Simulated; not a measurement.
# CaFeAsF: which magnetic order is lowest

A self-consistent run ends on one state, which hangs on the start. Several orders of CaFeAsF are therefore started and their energies compared.

Method: PBE; plane-wave spin-polarised DFT, collinear, PAW, self-consistent single point; PAW set soft_1.

## (1) Set-up

The structure is orthorhombic, space group Pmmn (No. 59). The conventional cell has a = 3.933 Å, b = 3.981 Å, c = 9.019 Å, α = 90.00°, β = 90.00°, γ = 90.00°. Ca has 4 F at 2.36 to 2.37 Å and 4 As at 3.21 Å nearest. Nearest to Fe lie 4 As at 2.51 to 2.62 Å and 4 Fe at 2.80 Å. Nearest to As lie 4 Fe at 2.51 to 2.62 Å and 4 Ca at 3.21 Å. Nearest to F lie 4 Ca at 2.36 to 2.37 Å. Farther neighbours and most contacts between anions are not listed.

## (2) Start 1: ferro ++

A self-consistent run from these starting moments shows which magnetic state they lead to.

All moments start parallel, the simplest order.

File input.yaml:

```yaml
crystal:
  lattice:
    - [3.933336, 0.0, 0.0]
    - [0.0, 3.981276, 0.0]
    - [0.0, 0.0, 9.018918]
  atoms:
    - { symbol: Ca, position: [0.5, 0.0, 0.144095] }
    - { symbol: Ca, position: [0.0, 0.5, 0.855905] }
    - { symbol: Fe, position: [0.5, 0.5, 0.491857], spin: 2.8 }
    - { symbol: Fe, position: [0.0, 0.0, 0.508143], spin: 2.8 }
    - { symbol: As, position: [0.5, 0.0, 0.6809] }
    - { symbol: As, position: [0.0, 0.5, 0.3191] }
    - { symbol: F, position: [0.5, 0.5, 0.000549] }
    - { symbol: F, position: [0.0, 0.0, 0.999451] }
magnetization:
  spin_polarized: true
kpoints:
  mp_grid: { grid: [8, 8, 4] }
hamiltonian:
  xc: pbe
  pseudopotentials: { kind: paw, paw: { folder: soft_1 } }
scf:
  occupations: { method: fermi_dirac, width: 0.05 }
  lower_state_search: "off"
checkpoint:
  write: ground.run
  compress: false
  write_wavefunctions: false
  write_every: 100000
```

The run is started by

```console
$ dft run input.yaml --threads 8 --pin off --max-ram 15360MiB --backend cpu --events-out ev --progress --plain --runs-dir out
```

Numbers of over 12 decimals in the logs are rounded to 6 here.

What it wrote:

```text
Engine: dft, aarch64-unknown-linux-gnu
Pseudopotentials: kind: paw
Pseudopotential: Ca, paw, valence charge 10, recommended cutoff 420 eV (normal), soft_1/Ca.paw
Pseudopotential: Fe, paw, valence charge 16, recommended cutoff 420 eV (normal), soft_1/Fe.paw
Pseudopotential: As, paw, valence charge 15, recommended cutoff 420 eV (normal), soft_1/As.paw
Pseudopotential: F, paw, valence charge 7, recommended cutoff 420 eV (normal), soft_1/F.paw
Functional definition: PBE
  parameter kappa = 0.804
  parameter beta = 0.066725
  exchange = pbe_x(kappa = kappa, mu = beta*pi^2/3)
  correlation = pbe_c(beta = beta)
Crystal: 8 atoms, lattice volume = 141.234 Å³
Basis set: ecut = 420 eV, 2771 PW (Γ)
Bands: 61, of which v1, the nominal top of the filled ones, is band 48 counted from 1 (47 counted from 0)
Symmetry: 8 space group operations
Space group: Pmmn (ITA 59), of the structure as read, at distance tolerance 5.2e-5 Å
Magnetic group: BNS 59.405 (UNI 503), of the structure as read, at distance tolerance 5.2e-5 Å
k-points: 75 of 256
Non-local potential: Ca, projectors of the file, l = 0: 3, l = 1: 2, l = 2: 2
Non-local potential: Fe, projectors of the file, l = 0: 3, l = 1: 2, l = 2: 3, l = 3: 1
Non-local potential: As, projectors of the file, l = 0: 2, l = 1: 2, l = 2: 3, l = 3: 1
Non-local potential: F, projectors of the file, l = 0: 2, l = 1: 2, l = 2: 1
PAW form: soft (Blöchl's): semilocal exchange-correlation on the pseudo side does not see the compensation charge
PAW one-centre angular grid: Ca, 110 points (default); XC on 64 Gauss nodes
PAW one-centre angular grid: Fe, 590 points (default); XC on 64 Gauss nodes
PAW one-centre angular grid: As, 590 points (default); XC on 64 Gauss nodes
PAW one-centre angular grid: F, 110 points (default); XC on 64 Gauss nodes
Initial density: superposition of atomic densities (chi_scale 0.1, normalization cell, long waves of neutral atoms (reshape's long-wave potential 3.57 eV rms, cloud 2.33 Å wide))
Starting moments: Σ|m| = 5.6 μB on 2 of 8 sites
Initial wavefunctions: pseudopotential atomic-orbital guess
Functional: x = pbe(κ = 0.804, μ = 0.219515), c = pbe(β = 0.066725)
SCF iter   1: F=—  HF=-23984.831874 eV  |F-HF|=—  |Δ(HF+E_count)|=         —  Δρ=3.79e-1 (↑2.38e-1 ↓3.79e-1)  dr2=1.10e3  dr2_m=1.78e1  M=0.228 μB ∫|m|=0.727 μB  β_m=0.30  ethr=3.10e-3  ⟨swp⟩=8.8  Hψ=40544  notcnv=0  defer=23
preconditioner: auto → Kerker (q_TF=auto, 2.558 Å⁻¹)  [metal: Δε(μ)=0.001 eV  Ē_g=8.879 eV  σ=0.050 eV  W_gap=0.01  n_scr=38 (ndim 8)  ℏωp=20.7 eV  f_vac=0.000  D(μ)=6.21/eV (n_scr^D=56)]
spin=Collinear: Kerker preconditioning applied to the charge; magnetization (m = ρ↑ − ρ↓) channel mixes plain (no charge-response kernel on spin).
SCF iter   2: F=—  HF=-23946.732992 eV  |F-HF|=—  |Δ(HF+E_count)|=    3.81e1  Δρ=1.61e-1 (↑1.61e-1 ↓1.38e-1)  dr2=9.62e1  dr2_m=4.44e-1  M=3.962 μB ∫|m|=4.117 μB  β_m=1.00  ethr=3.10e-3  ⟨swp⟩=5.8  Hψ=26292  notcnv=0  defer=479
SCF iter   3: F=—  HF=-23933.502455 eV  |F-HF|=—  |Δ(HF+E_count)|=    1.32e1  Δρ=3.83e-2 (↑3.83e-2 ↓3.79e-2)  dr2=1.18e1  dr2_m=9.41e-2  M=3.330 μB ∫|m|=3.951 μB  β_m=0.30  ethr=3.10e-3  ⟨swp⟩=4.0  Hψ=22595  notcnv=0  defer=569
SCF iter   4: F=—  HF=-23932.655723 eV  |F-HF|=—  |Δ(HF+E_count)|=   8.47e-1  Δρ=2.58e-2 (↑2.07e-2 ↓2.58e-2)  dr2=5.31e0  dr2_m=1.49e-1  M=3.685 μB ∫|m|=4.189 μB  β_m=1.00  ethr=3.10e-3  ⟨swp⟩=2.1  Hψ=16142  notcnv=0  defer=663
SCF iter   5: F=—  HF=-23932.363662 eV  |F-HF|=—  |Δ(HF+E_count)|=   2.92e-1  Δρ=2.09e-2 (↑2.09e-2 ↓1.63e-2)  dr2=3.93e0  dr2_m=4.82e-2  M=3.856 μB ∫|m|=4.374 μB  β_m=1.00  ethr=3.10e-3  ⟨swp⟩=2.9  Hψ=16588  notcnv=0  defer=664
SCF iter   6: F=—  HF=-23931.990736 eV  |F-HF|=—  |Δ(HF+E_count)|=   3.73e-1  Δρ=2.06e-2 (↑9.52e-3 ↓2.06e-2)  dr2=1.31e0  dr2_m=1.57e-1  M=4.433 μB ∫|m|=4.791 μB  β_m=1.00  ethr=3.10e-3  ⟨swp⟩=3.0  Hψ=13728  notcnv=0  defer=645
SCF iter   7: F=—  HF=-23931.908377 eV  |F-HF|=—  |Δ(HF+E_count)|=   8.24e-2  Δρ=8.80e-3 (↑8.80e-3 ↓7.94e-3)  dr2=9.13e-1  dr2_m=1.54e-2  M=4.548 μB ∫|m|=4.919 μB  β_m=1.00  ethr=1.37e-3  ⟨swp⟩=2.1  Hψ=11779  notcnv=0  defer=632
SCF iter   8: F=—  HF=-23931.775719 eV  |F-HF|=—  |Δ(HF+E_count)|=   1.33e-1  Δρ=4.44e-3 (↑4.44e-3 ↓3.47e-3)  dr2=4.24e-1  dr2_m=1.85e-3  M=4.570 μB ∫|m|=4.969 μB  β_m=0.30  ethr=9.52e-4  ⟨swp⟩=3.7  Hψ=12578  notcnv=0  defer=632
Mixer restart at iter 8: flushing history
spin-set hold released at iteration 8 (site moments contracting): the magnetisation degrees of freedom join the quasi-Newton model from the next iteration; the mixer history was flushed
SCF iter   9: F=—  HF=-23931.800208 eV  |F-HF|=—  |Δ(HF+E_count)|=   2.45e-2  Δρ=4.15e-3 (↑4.15e-3 ↓3.70e-3)  dr2=2.76e-1  dr2_m=1.39e-2  M=4.686 μB ∫|m|=5.076 μB  β_m=0.54  ethr=4.42e-4  ⟨swp⟩=2.1  Hψ=11434  notcnv=0  defer=598
[...]
SCF iter  14: F=—  HF=-23931.833822 eV  |F-HF|=—  |Δ(HF+E_count)|=   1.39e-4  Δρ=5.66e-4 (↑3.21e-4 ↓5.66e-4)  dr2=1.04e-3  dr2_m=8.78e-5  M=5.759 μB ∫|m|=6.060 μB  β_m=0.79  ethr=1.04e-5  ⟨swp⟩=1.2  Hψ=10451  notcnv=0  defer=674
SCF iter  15: F=—  HF=-23931.834091 eV  |F-HF|=—  |Δ(HF+E_count)|=   2.69e-4  Δρ=4.70e-4 (↑1.22e-4 ↓4.70e-4)  dr2=5.85e-4  dr2_m=4.99e-5  M=5.781 μB ∫|m|=6.075 μB  β_m=0.78  ethr=1.08e-6  ⟨swp⟩=2.2  Hψ=14549  notcnv=0  defer=674
SCF iter  16: F=—  HF=-23931.834042 eV  |F-HF|=—  |Δ(HF+E_count)|=   4.95e-5  Δρ=8.36e-5 (↑6.08e-5 ↓8.36e-5)  dr2=5.03e-5  dr2_m=4.32e-6  M=5.787 μB ∫|m|=6.079 μB  β_m=0.89  ethr=6.10e-7  ⟨swp⟩=2.0  Hψ=9743  notcnv=0  defer=678
SCF iter  17: F=—  HF=-23931.834043 eV  |F-HF|=—  |Δ(HF+E_count)|=   1.34e-6  Δρ=4.24e-5 (↑4.24e-5 ↓3.11e-5)  dr2=1.36e-5  dr2_m=1.08e-6  M=5.789 μB ∫|m|=6.081 μB  β_m=0.86  ethr=5.24e-8  ⟨swp⟩=2.2  Hψ=13820  notcnv=0  defer=678
SCF iter  18: F=—  HF=-23931.834043 eV  |F-HF|=—  |Δ(HF+E_count)|=   3.14e-7  Δρ=1.09e-4 (↑3.30e-5 ↓1.09e-4)  dr2=4.66e-5  dr2_m=2.28e-6  M=5.786 μB ∫|m|=6.078 μB  β_m=0.74  ethr=1.42e-8  ⟨swp⟩=2.0  Hψ=14225  notcnv=0  defer=678  recentre
SCF iter  19: F=—  HF=-23931.834039 eV  |F-HF|=—  |Δ(HF+E_count)|=   4.66e-6  Δρ=3.44e-5 (↑1.19e-5 ↓3.44e-5)  dr2=5.23e-6  dr2_m=2.42e-7  M=5.787 μB ∫|m|=6.079 μB  β_m=0.87  ethr=1.42e-8  ⟨swp⟩=2.8  Hψ=14040  notcnv=0  defer=678
SCF iter  20: F=—  HF=-23931.834038 eV  |F-HF|=—  |Δ(HF+E_count)|=   1.89e-7  Δρ=1.24e-5 (↑7.75e-6 ↓1.24e-5)  dr2=7.96e-7  dr2_m=1.89e-8  M=5.786 μB ∫|m|=6.079 μB  β_m=0.83  ethr=5.45e-9  ⟨swp⟩=2.0  Hψ=9142  notcnv=0  defer=678
iter 21 met the thresholds in force, and the SCF goes on: an eigenvalue changes by 1.02 meV, over its tolerance of 0.50 meV (output.eigenvalues, Limitations)
SCF iter  21: F=-23931.834038 eV  HF=-23931.834038 eV  |F-HF|=5.47e-8  |Δ(HF+E_count)|=   8.48e-8  Δρ=3.25e-6 (↑2.87e-6 ↓3.25e-6)  dr2=8.96e-8  dr2_m=1.24e-9  M=5.787 μB ∫|m|=6.079 μB  β_m=0.89  ethr=1.04e-10  ⟨swp⟩=9.5  Hψ=38418  notcnv=0
SCF iter  22: F=-23931.834038 eV  HF=-23931.834038 eV  |F-HF|=1.46e-8  |Δ(HF+E_count)|=   1.34e-9  Δρ=2.72e-6 (↑1.37e-6 ↓2.72e-6)  dr2=2.35e-8  dr2_m=1.52e-9  M=5.787 μB ∫|m|=6.079 μB  ethr=9.33e-11  ⟨swp⟩=1.0  Hψ=22209  notcnv=0
SCF 1 converged in 22 iterations: F = -23931.834038 eV  dr2 = 2.35e-8
  greatest PAW one-centre occupation: 1.001 electrons in one spin orbital (limit 2), on the Fe atom at site 3 (counted from 0), in its partial waves of l = 1
SCF converged after 22 iterations
an eigenvalue changed by more than its tolerance at an iteration that met the thresholds in force, so the SCF went on 1 time: the last check found none over its tolerance
Magnetization: 5.7866 μB (50.8933 up, 45.1067 down)
Absolute magnetization: 6.0839 μB (∫|ρ↑−ρ↓|, with the PAW one-centre terms)
Spin contamination: 0.1975 ħ² per cell (⟨S²⟩ above its minimum at these occupations)
Per-site moments (μB) at R_I (Å): [(0.00601671, 0.973499), (0.00601671, 0.973499), (2.766118, 1.034989), (2.766118, 1.034989), (-0.00875798, 1.034989), (-0.00875798, 1.034989), (0.00555342, 0.973499), (0.00555342, 0.973499)]
Free energy (F): -23931.834038 eV
Harris-Foulkes:  -23931.834038 eV  (|F-HF|=1.46e-8)
Internal energy: -23931.792512 eV  (E = F + TS)
E sigma→0 (E₀):  -23931.813275 eV
Entropy (-TS):   -0.041527 eV (-5.191 meV/atom)
Fermi energy:    9.699538 eV
--- Per-component energies (eV) ---
  E_band       = -1453.963980
  E_kinetic    = 1749.183207
  E_local      = -13567.648931  (includes V_loc(G=0)·N_el)
  E_nonlocal   = 154.020224
  E_hartree    = 6161.832302
  E_xc         = -769.252391
  E_vxc        = -943.210817  (∫ρ·V_xc dr)
  E_paw        = -8934.762594  (= ΣΔE_a)
  E_vpaw       = -1169.975314  (= ΣTr[D̂ρ^β])
  E_aug_tail   = -0.000722  (compensation charges beyond the density's cutoff)
  E_ewald      = -8725.163606
  E_smearing   = -0.041527  (= −TS)
  E_closure    = -0.000000  (closes the sum)
  Σ components = -23931.834038   (vs F -23931.834038, Δ=0.00e0)
```

It took 29 s on 8 threads of Arm Neoverse V1, shared host; peak memory 1.3 GiB.

The column dr2 measures how far the density is from self-consistency, as an energy; F and HF (Harris–Foulkes) agree once it is small.

Site moment by atom:

```
atom  site moment (μB)
 Ca1              0.01
 Ca2              0.01
 Fe3              2.77
 Fe4              2.77
 As5             -0.01
 As6             -0.01
  F7              0.01
  F8              0.01
```

The run ends ferromagnetic, with moments up to 2.77 μB.

## (3) Start 2: antiferro +−

Now an order with opposed moments, at the same cutoff and smearing.

input.yaml, as its differences from that of step 2:

```diff
@@ -9,3 +9,3 @@
     - { symbol: Fe, position: [0.5, 0.5, 0.491857], spin: 2.8 }
-    - { symbol: Fe, position: [0.0, 0.0, 0.508143], spin: 2.8 }
+    - { symbol: Fe, position: [0.0, 0.0, 0.508143], spin: -2.8 }
     - { symbol: As, position: [0.5, 0.0, 0.6809] }
```

What it wrote:

```text
[...]
Crystal: 8 atoms, lattice volume = 141.234 Å³
Basis set: ecut = 420 eV, 2771 PW (Γ)
Bands: 61, of which v1, the nominal top of the filled ones, is band 48 counted from 1 (47 counted from 0)
Symmetry: 4 space group operations
[...]
k-points: 75 of 256 (time reversal used)
[...]
Starting moments: Σ|m| = 5.6 μB on 2 of 8 sites
Starting magnetic order: antiferromagnet; an inversion exchanges its spin sublattices: spin-degenerate at every k-point
[...]
SCF iter   1: F=—  HF=-23984.932237 eV  |F-HF|=—  |Δ(HF+E_count)|=         —  Δρ=3.16e-1 (↑3.16e-1 ↓3.16e-1)  dr2=1.10e3  dr2_m=1.73e1  M=0.000 μB ∫|m|=0.564 μB  β_m=0.30  ethr=3.10e-3  ⟨swp⟩=8.2  Hψ=39926  notcnv=0  defer=62
[...]
SCF iter  30: F=-23931.911436 eV  HF=-23931.911436 eV  |F-HF|=3.79e-8  |Δ(HF+E_count)|=   1.22e-8  Δρ=2.93e-6 (↑2.93e-6 ↓2.70e-6)  dr2=4.13e-8  dr2_m=3.31e-9  M=-0.000 μB ∫|m|=5.620 μB  ethr=1.04e-10  ⟨swp⟩=9.4  Hψ=32470  notcnv=0
SCF 1 converged in 30 iterations: F = -23931.911436 eV  dr2 = 4.13e-8
[...]
SCF converged after 30 iterations
Magnetization: -0.0001 μB (48.0000 up, 48.0000 down)
Absolute magnetization: 5.6240 μB (∫|ρ↑−ρ↓|, with the PAW one-centre terms)
[...]
Per-site moments (μB) at R_I (Å): [(3.744912323280509e-5, 0.973499), (-3.7657387003788915e-5, 0.973499), (2.534296, 1.034989), (-2.534344, 1.034989), (0.00347454, 1.034989), (-0.00346931, 1.034989), (-0.00204854, 0.973499), (0.00204872, 0.973499)]
Free energy (F): -23931.911436 eV
[...]
Internal energy: -23931.869814 eV  (E = F + TS)
E sigma→0 (E₀):  -23931.890625 eV
Entropy (-TS):   -0.041622 eV (-5.203 meV/atom)
Fermi energy:    10.072298 eV
[...]
```

The job ended after 49 s (8 threads; peak memory 1.2 GiB; 6.5 min of CPU time).

Site moment by atom:

```csv
atom,site moment (μB)
Ca1,0.00
Ca2,0.00
Fe3,2.53
Fe4,-2.53
As5,0.00
As6,0.00
F7,0.00
F8,0.00
```

The run ends antiferromagnetic, with moments up to 2.53 μB, 9.67 meV an atom below the first run in free energy.

## (4) The states side by side

Lowest of the starts tried; no proof of the ground state. Ranking, by row:

| typed order | final state | order kept | energy over the lowest (meV an atom) | energy (meV a magnetic atom) | largest moment (μB) | net moment (μB a cell) | atoms |
| --- | --- | --- | --- | --- | --- | --- | --- |
| antiferro +- | antiferromagnetic | yes | 0 | 0 | 2.534 | 0 | 8 |
| ferro ++ | ferromagnetic | yes | 9.675 | 38.7 | 2.766 | 5.787 | 8 |

## (5) What came out

| Property | Result |
| --- | --- |
| lowest state found | antiferromagnetic (typed antiferro +−) |
| largest site moment in that state | 2.53 μB |
| net moment a cell in that state | 0 μB |
| next state | ferromagnetic, 38.7 meV a magnetic atom higher |

What this shows: Of the runs that finished, the antiferromagnetic state from the start «antiferro +−» lies lowest, with moments up to 2.53 μB, 39 meV a magnetic atom below the next, a ferromagnetic state. The moment on Fe3 and its copies runs from 2.53 to 2.77 μB over the orders, a modest change.

What this leaves open: Only free energies at a smearing of 0.05 eV are compared; with states at the Fermi level the differences shift at zero width. Only 2 distinct collinear end states were compared; further patterns, canted and longer-period orders are not in the ranking. The cell is a computed entry of a database, at its computed volume; whether it is the phase that this substance takes at low temperature was not checked, so the results belong to this structure alone. The program's own search for lower states was off in the run that this rests on. This state has no gap, for one spin at least. Whether the real crystal is a metal was not checked: correlation or a distortion that this level or cell lacks can open a gap in such compounds.

[Logs and program files are shortened in this print: banners, set-up blocks, solver, clock and traceback lines can be left out without a mark of their own.]

[Logs are printed without paths, hosts, clocks, repeated set-up lines and the standing remarks that a program may print on its own settings, such as how far it seeks lower states.]

[Hosts, paths, dates, database ids (printed as entryN), source tags and the programs' standing remarks are cut or masked in the printed files.]

[Where a cell is said to come from a database of computed structures, the database is the Materials Project.]
